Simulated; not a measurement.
**Trilayer SnO: surface electronic structure**

Wanted: the bands by layer, the work function or ionisation potential, and valence spectra of trilayer SnO. Spin–orbit coupling is left out of the bands unless a step names it.

Main program and level: unnamed code; DFT, PBEsol, plane-wave PAW, default files, scalar-relativistic.

**1. Starting point**

It takes space group Pmn2_1 (No. 31, orthorhombic). Conventional cell: a = 3.355 Å, b = 5.674 Å, c = 4.222 Å, α = 90.00°, β = 90.00°, γ = 90.00°. Sn has 3 O at 2.15 to 2.16 Å nearest. Nearest to O lie 3 Sn at 2.15 to 2.16 Å. Farther neighbours and most contacts between anions are not listed.

**2. The crystal that the slab is cut from**

The crystal itself, as given and without relaxation, is the reference for what the surface changes.

The input, input.yaml:

```yaml
crystal:
  lattice:
    - [3.355005, 0.0, 0.0]
    - [0.0, 5.674104, 0.0]
    - [0.0, 0.0, 4.22197]
  atoms:
    - { symbol: Sn, position: [0.5, 0.768091, 0.013144] }
    - { symbol: Sn, position: [0.0, 0.231909, 0.513144] }
    - { symbol: O, position: [0.5, 0.10875, 0.236857] }
    - { symbol: O, position: [0.0, 0.89125, 0.736857] }
kpoints:
  mp_grid: { grid: [8, 4, 6] }
scf:
  occupations: { method: fermi_dirac, width: 0.02 }
  n_extra_bands: 4
hamiltonian:
  xc: pbesol
  pseudopotentials: { kind: paw }
output:
  forces: true
  stress: true
```

On the command line:

```
$ dft run input.yaml --threads 4 --pin off --max-ram 14336MiB --backend cpu --events-out ev --progress --plain --runs-dir out
```

Numbers of over 12 decimals in the logs are rounded to 6 here.

Log:

```text
scf.n_extra_bands = 4 over 20 filled bands (N_el = 40.0): the run solves 24 bands
Engine: dft, aarch64-unknown-linux-gnu
Pseudopotentials: kind: paw
Pseudopotential: Sn, paw, valence charge 14, recommended cutoff 420 eV (normal), Sn.paw
Pseudopotential: O, paw, valence charge 6, recommended cutoff 420 eV (normal), O.paw
Functional definition: PBEsol
  exchange = pbesol_x
  correlation = pbesol_c
Crystal: 4 atoms, lattice volume = 80.372 Å³
Basis set: ecut = 420 eV, 1551 PW (Γ), exchange–correlation on 48×80×60 points (8 copies of the dense FFT grid, shifted against one another)
Bands: 24, of which v1, the nominal top of the filled ones, is band 20 counted from 1 (19 counted from 0)
Symmetry: 4 space group operations
Space group: Pmn21 (ITA 31), of the structure as read, at distance tolerance 4.3e-5 Å
k-points: 60 of 192 (time reversal used)
Non-local potential: Sn, projectors of the file, l = 0: 2, l = 1: 2, l = 2: 2, l = 3: 2
Non-local potential: O, projectors of the file, l = 0: 2, l = 1: 2, l = 2: 1
PAW form: soft (Blöchl's): semilocal exchange-correlation on the pseudo side does not see the compensation charge
PAW frozen core: Sn, regenerated for the run's functional, and the local potential with it (the file was generated under x = pbe(κ = 0.804, μ = 0.219515), c = pbe(β = 0.066725))
PAW frozen core: O, regenerated for the run's functional, and the local potential with it (the file was generated under x = pbe(κ = 0.804, μ = 0.219515), c = pbe(β = 0.066725))
PAW one-centre angular grid: Sn, 590 points (default); XC on 64 Gauss nodes
PAW one-centre angular grid: O, 110 points (default); XC on 64 Gauss nodes
Initial density: superposition of atomic densities (neutral atoms: chi_scale 0, normalization atom), corrected by the library's trained network
Initial wavefunctions: pseudopotential atomic-orbital guess
Functional: x = pbesol(κ = 0.804, μ = 0.123457), c = pbesol(β = 0.046)
SCF iter   1: F=—  HF=-13021.033280 eV  |F-HF|=—  |Δ(HF+E_count)|=         —  Δρ=1.39e-2  dr2=1.50e-1  ethr=1.77e-3  ⟨swp⟩=6.5  Hψ=6782  notcnv=0
preconditioner: auto → Resta (q_TF=auto, 2.429 Å⁻¹)  ε∞=3.2  [insulator: Δε(μ)=1.238 eV  Ē_g=17.501 eV  σ=0.020 eV  W_gap=1.00  n_scr=20 (ndim 8)  ℏωp=26.2 eV  f_vac=0.008  D(μ)=0.00/eV (n_scr^D=0)  ε∞_Penn≈3.2]
SCF iter   2: F=—  HF=-13021.003699 eV  |F-HF|=—  |Δ(HF+E_count)|=   2.96e-2  Δρ=3.37e-3  dr2=1.09e-2  ethr=3.75e-4  ⟨swp⟩=2.0  Hψ=2188  notcnv=0
SCF iter   3: F=—  HF=-13021.002057 eV  |F-HF|=—  |Δ(HF+E_count)|=   1.64e-3  Δρ=8.34e-4  dr2=3.08e-4  ethr=2.72e-5  ⟨swp⟩=2.0  Hψ=2116  notcnv=0
SCF iter   4: F=—  HF=-13021.002053 eV  |F-HF|=—  |Δ(HF+E_count)|=   3.75e-6  Δρ=2.02e-4  dr2=1.90e-5  ethr=7.70e-7  ⟨swp⟩=2.0  Hψ=2036  notcnv=0
SCF iter   5: F=—  HF=-13021.002033 eV  |F-HF|=—  |Δ(HF+E_count)|=   2.06e-5  Δρ=2.56e-5  dr2=4.85e-7  ethr=4.76e-8  ⟨swp⟩=2.0  Hψ=2038  notcnv=0
SCF iter   6: F=-13021.002033 eV  HF=-13021.002033 eV  |F-HF|=1.06e-8  |Δ(HF+E_count)|=   3.52e-7  Δρ=6.92e-6  dr2=4.15e-8  ethr=2.50e-10  ⟨swp⟩=5.1  Hψ=5651  notcnv=0
SCF 1 converged in 6 iterations: F = -13021.002033 eV  dr2 = 4.15e-8
  greatest PAW one-centre occupation: 0.993 electrons in one spin orbital (limit 2), on the Sn atom at site 1 (counted from 0), in its partial waves of l = 2
SCF converged after 6 iterations
Free energy (F): -13021.002033 eV
Harris-Foulkes:  -13021.002033 eV  (|F-HF|=1.06e-8)
Internal energy: -13021.002033 eV  (E = F + TS)
E sigma→0 (E₀):  -13021.002033 eV
Fermi energy:    7.823898 eV
--- Per-component energies (eV) ---
  E_band       = -259.040417
  E_kinetic    = 719.544289
  E_local      = -3020.938777  (includes V_loc(G=0)·N_el)
  E_nonlocal   = 35.902846
  E_hartree    = 1581.938431
  E_xc         = -902.889943
  E_vxc        = -378.821830  (∫ρ·V_xc dr)
  E_paw        = -8433.571762  (= ΣΔE_a)
  E_vpaw       = -778.604021  (= ΣTr[D̂ρ^β])
  E_aug_tail   = 0.004801  (compensation charges beyond the density's cutoff)
  E_ewald      = -3001.632174
  E_core_change = 0.640255  (= ΣΔE_core)
  E_smearing   = -0.000000  (= −TS)
  E_closure    = 0.000000  (closes the sum)
  Σ components = -13021.002033   (vs F -13021.002033, Δ=0.00e0)
--- Forces (eV/Å), atoms counted from 1 ---
  atom   1  Sn     0.00000000     0.40768850    -0.12482755
  atom   2  Sn    -0.00000000    -0.40768850    -0.12482755
  atom   3  O      0.00000000    -0.11828451     0.12492039
  atom   4  O      0.00000000     0.11828451     0.12492039
  max |Σ_I F_I| component: 1.86e-4 eV/Å
--- Stress (GPa, compression-positive) ---
       -3.724074       0.000000       0.000000
        0.000000      -2.808002       0.000000
        0.000000       0.000000      -2.685612
  P = ⅓ Tr σ = -3.0726 GPa (-30.726 kbar)
```

It took 2.4 s on 4 threads of Arm Neoverse V1, shared host; peak memory 0.41 GiB.

Numbers from this step:

- free energy: -13021.0020 eV
- Fermi energy: 7.824 eV
- gap by band count: 1.340 eV
- symmetry operations: 4
- pressure: -3.073 GPa

The largest force, 0.43 eV/Å, shows that the atoms would still move at this level, mesh and basis. At -3.1 GPa the cell is away from the equilibrium volume of this level: left free, it would shrink.

**3. Relaxation**

System of this step: SnO. The cell holds 12 atoms: 6 Sn and 6 O. Cell: a = 4.222 Å, b = 3.355 Å, c = 28.980 Å, α = 90.0°, β = 90.0°, γ = 90.0°. It derives from SnO. How the cell was made: sheets cut from a layered crystal; 3 sheets. Regions: L1, 1 atom (1 Sn); L2, 1 atom (1 O); L3, 1 atom (1 O); mid, 4 atoms (2 Sn and 2 O); rest, 5 atoms (3 Sn and 2 O). Vacuum lies along c.

The cut or typed positions aren't at rest, and spectra shift with geometry, so the relaxation comes first. A dispersion term is on, which sets the spacing of the sheets.

The input, input.yaml:

```yaml
crystal:
  lattice:
    - [4.22197, 0.0, 0.0]
    - [0.0, 3.355005, 0.0]
    - [0.0, 0.0, 28.9799595691]
  atoms:
    - { symbol: Sn, position: [0.513144, 0.0, 0.741200467] }
    - { symbol: O, position: [0.236857, 0.5, 0.717086666] }
    - { symbol: O, position: [0.736857, 0.0, 0.674501458] }
    - { symbol: Sn, position: [0.013144, 0.5, 0.650387657] }
    - { symbol: Sn, position: [0.513144, 0.0, 0.545406405] }
    - { symbol: O, position: [0.236857, 0.5, 0.521292604] }
    - { symbol: O, position: [0.736857, 0.0, 0.478707396] }
    - { symbol: Sn, position: [0.013144, 0.5, 0.454593595] }
    - { symbol: Sn, position: [0.513144, 0.0, 0.349612343] }
    - { symbol: O, position: [0.236857, 0.5, 0.325498542] }
    - { symbol: O, position: [0.736857, 0.0, 0.282913334] }
    - { symbol: Sn, position: [0.013144, 0.5, 0.258799533] }
kpoints:
  mp_grid: { grid: [6, 6, 1] }
scf:
  occupations: { method: fermi_dirac, width: 0.02 }
  n_extra_bands: 11
hamiltonian:
  xc: pbesol
  pseudopotentials: { kind: paw }
  dispersion: d3bj
output:
  forces: true
  write_potential: true
  volumetric_format: []
relax:
  f_tol: 0.03
  max_steps: 45
  cell: { fix: [c, alpha, beta] }
```

Log:

```text
[...]
Crystal: 12 atoms, lattice volume = 410.493 Å³
Basis set: ecut = 420 eV, 7961 PW (Γ), exchange–correlation on 60×48×400 points (8 copies of the dense FFT grid, shifted against one another)
Bands: 71, of which v1, the nominal top of the filled ones, is band 60 counted from 1 (59 counted from 0)
Symmetry: 4 space group operations
[...]
k-points: 16 of 36 (time reversal used)
[...]
SCF iter   1: F=—  HF=-39064.875794 eV  |F-HF|=—  |Δ(HF+E_count)|=         —  Δρ=1.09e-2  dr2=5.54e-1  ethr=1.77e-3  ⟨swp⟩=7.1  Hψ=4501  notcnv=0  defer=1
[...]
SCF iter   9: F=-39064.765823 eV  HF=-39064.765823 eV  |F-HF|=5.96e-9  |Δ(HF+E_count)|=   2.23e-7  Δρ=1.26e-6  dr2=7.06e-9  ethr=8.33e-11  ⟨swp⟩=9.2  Hψ=7788  notcnv=0
SCF 1 converged in 9 iterations: F = -39064.765823 eV  dr2 = 7.06e-9
[...]
relax step   1: F+E_penalty+E_count = -39064.76582291 eV  Δ(F+E_penalty+E_count) = +0.000e0 eV  max|allowed force component| = 5.811e-1 eV/Å  Δτ_max = 0.0000 Å  P = -2.463 GPa  Ω = 410.493 Å³  fix = [c, alpha, beta]  reactions: c -2.265 GPa  (9 SCF iters, dr2 threshold 1.00e-7 eV, accepted)
Crystal: 12 atoms, lattice volume = 384.852 Å³
Basis set: ecut = 420 eV, 7563 PW (Γ), exchange–correlation on 60×48×400 points (8 copies of the dense FFT grid, shifted against one another)
[...]
iter 1 solved again at ethr=5.05e-4 eV; its pass at ethr=3.10e-3 eV (dr2=6.06e-1 eV) is discarded
[...]
SCF iter   8: F=-39065.053953 eV  HF=-39065.053953 eV  |F-HF|=3.82e-7  |Δ(HF+E_count)|=   1.15e-6  Δρ=1.51e-5  dr2=7.84e-7  ethr=1.00e-9  ⟨swp⟩=9.9  Hψ=9359  notcnv=0
SCF 2 converged in 8 iterations: F = -39065.053953 eV  dr2 = 7.84e-7
[...]
relax step   2: F+E_penalty+E_count = -39065.05395286 eV  Δ(F+E_penalty+E_count) = -2.881e-1 eV  max|allowed force component| = 8.796e-2 eV/Å  Δτ_max = 0.1949 Å  P = -0.159 GPa  Ω = 384.852 Å³  energy of the carried Pulay correction = +4.004e-2 eV  fix = [c, alpha, beta]  reactions: c -0.191 GPa  (8 SCF iters, dr2 threshold 1.20e-6 eV, accepted)
Crystal: 12 atoms, lattice volume = 378.281 Å³
Basis set: ecut = 420 eV, 7463 PW (Γ), exchange–correlation on 60×48×400 points (8 copies of the dense FFT grid, shifted against one another)
[...]
SCF iter   8: F=-39065.084358 eV  HF=-39065.084358 eV  |F-HF|=1.05e-7  |Δ(HF+E_count)|=   7.81e-7  Δρ=1.10e-5  dr2=3.01e-7  ethr=4.51e-10  ⟨swp⟩=9.8  Hψ=9362  notcnv=0
SCF 3 converged in 8 iterations: F = -39065.084358 eV  dr2 = 3.01e-7
relax step   3: F+E_penalty+E_count = -39065.08435817 eV  Δ(F+E_penalty+E_count) = -3.041e-2 eV  max|allowed force component| = 1.016e-1 eV/Å  Δτ_max = 0.1478 Å  P = +0.358 GPa  Ω = 378.281 Å³  energy of the carried Pulay correction = +5.072e-2 eV  fix = [c, alpha, beta]  reactions: c +0.640 GPa  (8 SCF iters, dr2 threshold 5.41e-7 eV, accepted)
[... from here on, the SCF cycles and remarks between the steps are left out ...]
relax step   4: F+E_penalty+E_count = -39065.14322172 eV  Δ(F+E_penalty+E_count) = -5.886e-2 eV  max|allowed force component| = 5.390e-2 eV/Å  Δτ_max = 0.1170 Å  P = +0.322 GPa  Ω = 366.667 Å³  energy of the carried Pulay correction = +7.004e-2 eV  fix = [c, alpha, beta]  reactions: c +0.471 GPa  (8 SCF iters, dr2 threshold 6.45e-7 eV, accepted)
relax step   5: F+E_penalty+E_count = -39065.16676290 eV  Δ(F+E_penalty+E_count) = -2.354e-2 eV  max|allowed force component| = 2.626e-1 eV/Å  Δτ_max = 0.1948 Å  P = +0.515 GPa  Ω = 354.122 Å³  energy of the carried Pulay correction = +9.157e-2 eV  fix = [c, alpha, beta]  reactions: c +0.510 GPa  (9 SCF iters, dr2 threshold 6.17e-7 eV, accepted)
relax step   6: F+E_penalty+E_count = -39065.19221110 eV  Δ(F+E_penalty+E_count) = -2.545e-2 eV  max|allowed force component| = 1.836e-1 eV/Å  Δτ_max = 0.0498 Å  P = -0.203 GPa  Ω = 353.381 Å³  energy of the carried Pulay correction = +9.286e-2 eV  fix = [c, alpha, beta]  reactions: c -0.256 GPa  (7 SCF iters, dr2 threshold 1.20e-6 eV, accepted)
relax step   7: F+E_penalty+E_count = -39065.19645914 eV  Δ(F+E_penalty+E_count) = -4.248e-3 eV  max|allowed force component| = 2.100e-2 eV/Å  Δτ_max = 0.0179 Å  P = +0.059 GPa  Ω = 353.196 Å³  energy of the carried Pulay correction = +9.318e-2 eV  fix = [c, alpha, beta]  reactions: c +0.085 GPa  (6 SCF iters, dr2 threshold 1.20e-6 eV, accepted)
relax step   8: F+E_penalty+E_count = -39065.19445099 eV  Δ(F+E_penalty+E_count) = +2.008e-3 eV  max|allowed force component| = 4.356e-3 eV/Å  Δτ_max = 0.0089 Å  P = +0.021 GPa  Ω = 354.404 Å³  energy of the carried Pulay correction = +9.107e-2 eV  fix = [c, alpha, beta]  reactions: c +0.104 GPa  (9 SCF iters, accepted)
relax step   9: F+E_penalty+E_count = -39065.15803925 eV  Δ(F+E_penalty+E_count) = +3.641e-2 eV  max|allowed force component| = 5.539e-3 eV/Å  Δτ_max = 0.0000 Å  P = -0.151 GPa  Ω = 354.404 Å³  fix = [c, alpha, beta]  reactions: c -0.015 GPa  stress off target by 2.64e-1 GPa on what of the cell is left free  SCF on the basis re-selected at this cell (its energy is not comparable with the rows above)  (8 SCF iters)
relax step  10: F+E_penalty+E_count = -39065.17201093 eV  Δ(F+E_penalty+E_count) = -1.397e-2 eV  max|allowed force component| = 1.042e-2 eV/Å  Δτ_max = 0.0270 Å  P = +0.023 GPa  Ω = 349.017 Å³  energy of the carried Pulay correction = +9.281e-3 eV  fix = [c, alpha, beta]  reactions: c +0.033 GPa  (8 SCF iters, dr2 threshold 1.74e-7 eV, accepted)
[...]
SCF iter   7: F=-39065.163899 eV  HF=-39065.163899 eV  |F-HF|=1.46e-11  |Δ(HF+E_count)|=  9.46e-11  Δρ=9.61e-8  dr2=3.15e-11  ethr=1.00e-12  ⟨swp⟩=7.9  Hψ=6587  notcnv=0
SCF 11 converged in 7 iterations: F = -39065.163899 eV  dr2 = 3.15e-11
relax step  11: F+E_penalty+E_count = -39065.16389867 eV  Δ(F+E_penalty+E_count) = +8.112e-3 eV  max|allowed force component| = 1.023e-2 eV/Å  Δτ_max = 0.0000 Å  P = -0.001 GPa  Ω = 349.017 Å³  fix = [c, alpha, beta]  reactions: c +0.024 GPa  stress off target by 1.76e-2 GPa on what of the cell is left free  SCF on the basis re-selected at this cell (its energy is not comparable with the rows above)  (7 SCF iters)
[...]
WARN: The output density's exchange-correlation potential varies sharply where the density is thin. Do not read a vacuum level from v_tot or v_xc, or from such a field of the output density. On a cell that repeats whose density bears no net charge and no dipole along the vacuum's axis use v_es (v_loc + v_h of the components); under efield.dipole_correction with no amplitude use v_es + v_field, which holds any externa [...]
SCF converged after 7 iterations
Free energy (F): -39065.163899 eV
[...]
Internal energy: -39065.163899 eV  (E = F + TS)
E sigma→0 (E₀):  -39065.163899 eV
Fermi energy:    4.175455 eV
[...]
--- Forces (eV/Å), atoms counted from 1 ---
  atom   1  Sn     0.00674318    -0.00000000     0.00188703
  atom   2  O     -0.00308579     0.00000000     0.00258820
  atom   3  O     -0.01023252     0.00000000     0.00229630
  atom   4  Sn     0.00688882    -0.00000000    -0.00102295
  atom   5  Sn     0.00744951     0.00000000     0.00244397
  atom   6  O     -0.00776258     0.00000000     0.00011038
  atom   7  O     -0.00776258     0.00000000    -0.00011038
  atom   8  Sn     0.00744951     0.00000000    -0.00244397
  atom   9  Sn     0.00688882    -0.00000000     0.00102295
  atom  10  O     -0.01023252     0.00000000    -0.00229630
  atom  11  O     -0.00308579     0.00000000    -0.00258820
  atom  12  Sn     0.00674318    -0.00000000    -0.00188703
  max |Σ_I F_I| component: 1.24e-6 eV/Å
--- Stress (GPa, compression-positive) ---
       -0.017590       0.000000      -0.000000
        0.000000      -0.007926      -0.000000
       -0.000000      -0.000000       0.023974
  P = ⅓ Tr σ = -0.0005 GPa (-0.005 kbar)
--- Band table (eV; the first three rows and the last of 16) ---
  k-point 0: bands = [... 56 lower, 1.3167, 2.1052, 2.7983, 3.3918, 6.4752, 6.5084, 6.7225, 6.7601, ... 7 higher]
  k-point 1: bands = [... 56 lower, 1.5811, 2.1493, 2.8541, 3.3374, 6.7878, 6.7879, 7.0374, 7.0968, ... 7 higher]
  k-point 2: bands = [... 56 lower, 2.3313, 2.3570, 2.9906, 2.9961, 4.9902, 5.5731, 6.3806, 6.8368, ... 7 higher]
  k-point 15: bands = [... 56 lower, 2.5415, 2.5415, 2.8635, 2.8635, 5.6135, 5.6135, 5.6896, 5.6896, ... 7 higher]
--- Relaxed structure (9 steps of the walk, 9 accepted, 2 SCFs on fresh bases) ---
  F+E_penalty+E_count = -39065.16389867 eV   max|allowed force component| = 1.023e-2 eV/Å   (the final SCF, on the basis selected at the relaxed cell)
  cell:  # Å, volume = 349.0174 Å³
    - [3.634557, 2.8935886546489197e-18, 0]
    - [2.2994015600040737e-18, 3.313583, 0]
    - [0, 0, 28.9799595691]
  atoms:
    - { symbol: Sn, position: [0.542783, 0, 0.740247] }
    - { symbol: O, position: [0.206684, 0.5, 0.717525] }
    - { symbol: O, position: [0.707865, 0, 0.669783] }
    - { symbol: Sn, position: [0.040888, 0.5, 0.646766] }
    - { symbol: Sn, position: [0.541689, 0, 0.546788] }
    - { symbol: O, position: [0.210094, 0.5, 0.523745] }
    - { symbol: O, position: [0.710094, 0, 0.476255] }
    - { symbol: Sn, position: [0.041689, 0.5, 0.453212] }
    - { symbol: Sn, position: [0.540888, 0, 0.353234] }
    - { symbol: O, position: [0.207865, 0.5, 0.330217] }
    - { symbol: O, position: [0.706684, 0, 0.282475] }
    - { symbol: Sn, position: [0.042783, 0.5, 0.259753] }
```

The job ended after 2.3 min (4 threads; peak memory 1.1 GiB).

Relaxation path:

```
step  energy less that of the first step (eV)  largest force component (eV/Å)  pressure (GPa)  volume (Å³)
   1                                   0.0000                          0.5812           -2.46       410.49
   2                                  -0.2881                          0.0880           -0.16       384.85
   3                                  -0.3185                          0.1016            0.36       378.28
   4                                  -0.3774                          0.0539            0.32       366.67
   5                                  -0.4009                          0.2626            0.52       354.12
   6                                  -0.4264                          0.1836           -0.20       353.38
   7                                  -0.4306                          0.0210            0.06       353.20
   8                                  -0.4286                          0.0044            0.02       354.40
  9*                                  -0.3922                          0.0055           -0.15       354.40
  10                                  -0.4062                          0.0104            0.02       349.02
 11*                                  -0.3981                          0.0102            0.00       349.02
```

Relaxation steps marked * repeat the geometry before them on a plane-wave basis chosen anew for their cell, so energy and pressure can jump there.

The run keeps the 4 symmetry operations that it works with, so distortions that break them were not tested.

```
cell as run  before  after   change
      a (Å)   4.222  3.635  -13.9 %
      b (Å)   3.355  3.314   -1.2 %
```

The atoms that moved most (Å, along periodic axes as changes of fractional coordinates times the final cell, across vacuum about the mean position):

```
atom      dx     dy      dz  length
 O10  -0.105  0.000   0.137   0.173
  O3  -0.105  0.000  -0.137   0.173
 Sn9   0.101  0.000   0.105   0.146
 Sn4   0.101  0.000  -0.105   0.146
  O7  -0.097  0.000  -0.071   0.120
  O6  -0.097  0.000   0.071   0.120
 Sn1   0.108  0.000  -0.028   0.111
Sn12   0.108  0.000   0.028   0.111
```

A gap read on the k-mesh alone can miss the band edges.

Numbers from this step:

```
free energy                                                         : -39065.1639 eV
Fermi energy                                                        : 4.175 eV
pressure                                                            : -5.14e-4 GPa
gap on the k-mesh                                                   : 1.588 eV
ionisation potential, upper face                                    : 4.962 eV
upper vacuum level less the lowest empty level (Kohn–Sham affinity) : 3.374 eV
ionisation potential, lower face                                    : 4.962 eV
```

The relaxation ends with a largest force component of 0.010 eV/Å.

(Continued in part 2 of 5.)

[Logs are printed without paths, hosts, clocks, repeated set-up lines and the standing remarks that a program may print on its own settings, such as how far it seeks lower states.]

[Hosts, paths, dates, database ids (printed as entryN), source tags and the programs' standing remarks are cut or masked in the printed files.]

[Maps of the electrostatic potential energy from the program leave out the sawtooth potential of an applied field or a dipole correction, so their vacuum need not be flat; work functions include it.]
